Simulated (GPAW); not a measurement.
# Bands by layer and vacuum level of the (001) face of hcp Mg (6-atom slab)

Wanted: the bands by layer, the work function or ionisation potential, and valence spectra of the (001) face of hcp Mg (6-atom slab).

What experiments report for this system:
- Work function, clean Mg(0001) work function: 3.84 eV (clean Mg surface, quoted literature value; literature value quoted for comparison; surface orientation of the measured sample not stated explicitly). Quoted in “O adsorption and incipient oxidation of the Mg(0001) surface”, 2003, arxiv:cond-mat/0307038.
- Relaxation, expansion of first interlayer distance relative to bulk spacing: 1.7 % (clean Mg(0001), quoted literature value; literature value quoted for comparison; temperature not stated). Quoted in “O adsorption and incipient oxidation of the Mg(0001) surface”, 2003, arxiv:cond-mat/0307038.

Program: GPAW 26.7.0. Level of theory: DFT, PBEsol, PAW datasets of GPAW, plane waves, scalar-relativistic. Results are calculated unless marked as measured.

Most raw output is cut from this account.

## Step 1: Starting point

It takes space group P6_3/mmc (No. 194, hexagonal). Conventional cell: a = 3.209 Å, b = 3.209 Å, c = 5.210 Å, α = 90.00°, β = 90.00°, γ = 120.00°. Nearest to Mg lie 12 Mg at 3.20 to 3.21 Å.

As a file:

```
Mg
1.0
     3.20930    0.00000    0.00000
    -1.60465    2.77934    0.00000
     0.00000    0.00000    5.21030
Mg
2
Direct
  0.66667 0.33333 0.75000
  0.33333 0.66667 0.25000
```

## Step 2: The crystal that the slab is cut from

The crystal itself, as given and without relaxation, is the reference for what the surface changes.

Contents of run.py:

```python
import json
import numpy as np
from ase import Atoms
from ase.parallel import paropen
from gpaw import GPAW, PW, FermiDirac, Mixer, MixerDif, setup_paths

setup_paths.insert(0, '.')
atoms = Atoms(['Mg', 'Mg'],
              cell=[[3.2093, 0.0, 0.0], [-1.60465, 2.779335, 0.0], [0.0, 0.0, 5.2103]],
              scaled_positions=[[0.666667, 0.333333, 0.75], [0.333333, 0.666667, 0.25]],
              pbc=(True, True, True))
params = dict(mode=PW(420),
              xc='PBEsol',
              kpts={'size': (18, 18, 8), 'gamma': True},
              occupations=FermiDirac(0.05),
              nbands=-12,
              maxiter=200,
              txt='gs.txt')
atoms.calc = calc = GPAW(**params)
atoms.get_potential_energy()
ef = calc.get_fermi_level()
nk, ns = len(calc.get_ibz_k_points()), calc.get_number_of_spins()
out = dict(free=atoms.get_potential_energy(force_consistent=True), ef=ef, nel=calc.get_number_of_electrons(), cell=atoms.cell[:], frac=atoms.get_scaled_positions(wrap=False),
           eig=[[calc.get_eigenvalues(k, s) for k in range(nk)] for s in range(ns)], forces=atoms.get_forces(apply_constraint=False))
out['site_potential'] = calc.get_atomic_electrostatic_potentials()
dense = calc.fixed_density(kpts={'size': (18, 18, 10), 'gamma': True}, txt='dos.txt')
out['eig_dense'] = [[dense.get_eigenvalues(k, s) for k in range(len(dense.get_ibz_k_points()))] for s in range(ns)]
dos = dense.dos(shift_fermi_level=False)
e = ef + np.arange(-30, 12, 0.05)
out['e'], out['dos'] = e - ef, dos.raw_dos(e, width=0.1)
with paropen('out.json', 'w') as f:
    json.dump(out, f, default=lambda a: a.tolist())
```

The run is started by

```console
$ gpaw-setup -f PBEsol Mg > setup.log
$ OMP_NUM_THREADS=1 mpirun -n 8 gpaw python run.py > run.log
```

The job ended after 52 s (8 MPI ranks of Intel Xeon at 2.60GHz (Ice Lake), shared host; 6.9 min of CPU time).

Numbers from this step:

| Item | Value |
| --- | --- |
| free energy | -3.602 eV |
| Fermi energy | 3.446 eV |
| DOS at the Fermi level | 0.872 states/eV/cell |

The DOS has structure finer than the step of the table below, so its rows give means over 0.5 eV, whole bins alone (the curve runs from -8 to 7.9 eV). Peaks (eV: height): 0.50: 1.36, 3.40: 1.27, 3.90: 1.41, 5.50: 1.49, 6.00: 1.53, 6.70: 1.48, 7.30: 1.96.

Table of DOS by E, zero at the Fermi level; means over each step:

E (eV), DOS (states/eV/cell) and a bar:
```
     -7.5       0.00 
     -7.0       0.02 #
     -6.5       0.19 ####
     -6.0       0.29 #######
     -5.5       0.37 #########
     -5.0       0.44 ##########
     -4.5       0.51 ############
     -4.0       0.57 #############
     -3.5       0.57 #############
     -3.0       0.66 ################
     -2.5       0.71 #################
     -2.0       0.77 ##################
     -1.5       0.82 ###################
     -1.0       0.83 ####################
     -0.5       0.80 ###################
      0.0       0.84 ####################
      0.5       0.97 #######################
      1.0       0.94 ######################
      1.5       0.93 ######################
      2.0       1.03 ########################
      2.5       1.02 ########################
      3.0       1.10 ##########################
      3.5       1.08 #########################
      4.0       1.20 ############################
      4.5       1.07 #########################
      5.0       1.08 #########################
      5.5       1.25 #############################
      6.0       1.18 ############################
      6.5       1.28 ##############################
      7.0       1.27 ##############################
      7.5       1.27 ##############################
```

## Step 3: Relaxation

System of this step: Mg. The cell holds 6 atoms: 6 Mg. Cell: a = 3.209 Å, b = 3.209 Å, c = 29.026 Å, α = 90.0°, β = 90.0°, γ = 120.0°. It derives from Mg. How the cell was made: stoichiometric; both faces alike. Regions: L1, 1 atom (1 Mg); L2, 1 atom (1 Mg); L3, 1 atom (1 Mg); rest, 3 atoms (3 Mg). Vacuum lies along c.

The cut or typed positions aren't at rest, and spectra shift with geometry, so the relaxation comes first. 2 atoms are held to stand for the bulk.

Contents of run.py:

```python
import json
import numpy as np
from ase import Atoms
from ase.parallel import paropen
from gpaw import GPAW, PW, FermiDirac, Mixer, MixerDif, setup_paths
from ase.constraints import FixAtoms
from ase.optimize import BFGS

setup_paths.insert(0, '.')
atoms = Atoms(['Mg', 'Mg', 'Mg', 'Mg', 'Mg', 'Mg'],
              cell=[[3.2093, 0.0, 0.0], [-1.60465, 2.779335, 0.0], [0.0, 0.0, 29.02575]],
              scaled_positions=[[0.333333, 0.666667, 0.724383], [0.666667, 0.333333, 0.63463], [0.333333, 0.666667, 0.544877], [0.666667, 0.333333, 0.455123], [0.333333, 0.666667, 0.36537], [0.666667, 0.333333, 0.275617]],
              pbc=(True, True, True))
params = dict(mode=PW(420),
              xc='PBEsol',
              kpts={'size': (12, 12, 1), 'gamma': True},
              occupations=FermiDirac(0.05),
              nbands=-8,
              maxiter=200,
              txt='gs.txt',
              mixer=Mixer(0.05, 8, 80))
atoms.set_constraint(FixAtoms([2, 3]))
atoms.calc = calc = GPAW(**params)
opt = BFGS(atoms, trajectory='relax.traj', logfile='relax.log')
done = opt.run(fmax=0.03, steps=45)
atoms.get_potential_energy()
ef = calc.get_fermi_level()
nk, ns = len(calc.get_ibz_k_points()), calc.get_number_of_spins()
out = dict(free=atoms.get_potential_energy(force_consistent=True), ef=ef, nel=calc.get_number_of_electrons(), cell=atoms.cell[:], frac=atoms.get_scaled_positions(wrap=False),
           eig=[[calc.get_eigenvalues(k, s) for k in range(nk)] for s in range(ns)], forces=atoms.get_forces(apply_constraint=False), done=bool(done))
out['v'] = calc.get_electrostatic_potential().mean(axis=(0, 1))
with paropen('out.json', 'w') as f:
    json.dump(out, f, default=lambda a: a.tolist())
```

Run time: 2.1 min. Hardware: 8 MPI ranks; 17 min of CPU time.

The steps of the relaxation:

```tsv
step	energy less that of the first step (eV)	largest force (eV/Å)
1	0.0000	0.0674
2	-0.0002	0.0636
3	-0.0025	0.0344
4	-0.0037	0.0495
5	-0.0038	0.0473
6	-0.0072	0.0142
```

The atoms that moved most (Å):

```tsv
atom	dx	dy	dz	length
Mg1	0.000	0.000	-0.058	0.058
Mg6	0.000	0.000	0.058	0.058
Mg5	0.000	0.000	0.051	0.051
Mg2	0.000	0.000	-0.051	0.051
```

Final coordinates:

```xyz
6
Lattice="3.2093 0.0000 0.0000 -1.6046 2.7793 0.0000 0.0000 0.0000 29.0257" Properties=species:S:1:pos:R:3
Mg    0.0000    1.8529   20.9681
Mg    1.6046    0.9264   18.3696
Mg    0.0000    1.8529   15.8155
Mg    1.6047    0.9264   13.2103
Mg    0.0000    1.8529   10.6561
Mg    1.6046    0.9265    8.0576
```

This step gave:

```yaml
free_energy: -10.10 eV
fermi_energy: 0.1473 eV
work_function_upper_face: 3.769 eV
work_function_lower_face: 3.769 eV
```

The relaxation ends 1.2 meV an atom lower, with a reported largest force of 0.014 eV/Å.

[end of part 1 of 2]

[Logs are printed without paths, hosts, clocks, repeated set-up lines and the standing remarks that a program may print on its own settings, such as how far it seeks lower states.]

[Hosts, paths, dates, database ids (printed as entryN), source tags and the programs' standing remarks are cut or masked in the printed files.]

[Maps of the electrostatic potential energy from the unnamed code leave out the sawtooth potential of an applied field or a dipole correction, so their vacuum need not be flat; work functions include it.]
